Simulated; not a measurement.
Entries from a set of simulations; values are calculated unless marked as measured. Some values are withheld and marked by numbers in brackets.

**Phonon-limited resistivity of Ba (Im-3m)**

Symmetry: Im-3m, No. 229, cubic system. Conventional cell: a = 5.013 Å, b = 5.013 Å, c = 5.013 Å, α = 90.00°, β = 90.00°, γ = 90.00°. Nearest to Ba lie 8 Ba at 4.34 Å.

| Quantity | Value |
| --- | --- |
| method | DFT PBE, scalar-relativistic, plane waves, PAW |
| program | unnamed code |
| settings of one run | cutoff 420 eV, 16×16×16 k-mesh, Methfessel-Paxton occupations, smearing width 0.2 eV, 28×28×28 scattering mesh, 4×4×4 q-mesh |
| cost | 5 runs, 28 min in all on 4 threads of Arm Neoverse V1, shared host (the runs of this entry) |
| notes | In the run quoted no mode is imaginary at the wavevectors of the 4×4×4 mesh; wavevectors off that mesh are interpolated. Only scattering by harmonic phonons counts; impurities, grain boundaries and thermal expansion are left out. |
| run | PBE, q 4×4×4, k 16×16×16, scattering 28×28×28 |
| coupling constant λ | [2] |
| log mean phonon energy ħω_log | 4.88 meV |
| states at the Fermi level | 0.593 states/eV/spin/cell |
| resistivity at 300 K | 29.4 μΩ cm |
| Drude plasma energy | [1] |
| resistivity times mean free path | 25.5 × 10⁻¹⁶ Ω m² |
| Hall coefficient at 300 K | 137 × 10⁻¹¹ m³/C |
| change between its two finest scattering meshes | λ 0 % |
| time of that run | 12 min |

Fill in the bracketed values.

[1] Drude plasma energy (Ba (Im-3m)): 2.79 eV. The Sommerfeld coefficient follows from γ = (π²/3) k_B² N(E_F)(1 + λ) with both spins counted, 3.43 with the factor and 2.79 without (mJ/(mol K²), run with q 4×4×4, k 16×16×16, scattering 28×28×28).
[2] coupling constant λ (Ba (Im-3m)): 0.230. On the last rung that gave a resistivity at the base settings (q 4×4×4, k 16×16×16, scattering 28×28×28), Ba (Im-3m) has λ = 0.23 and a phonon-limited resistivity of 29.4 μΩ cm at 300 K.

[Hosts, paths, dates, database ids (printed as entryN), source tags and the programs' standing remarks are cut or masked in the printed files.]
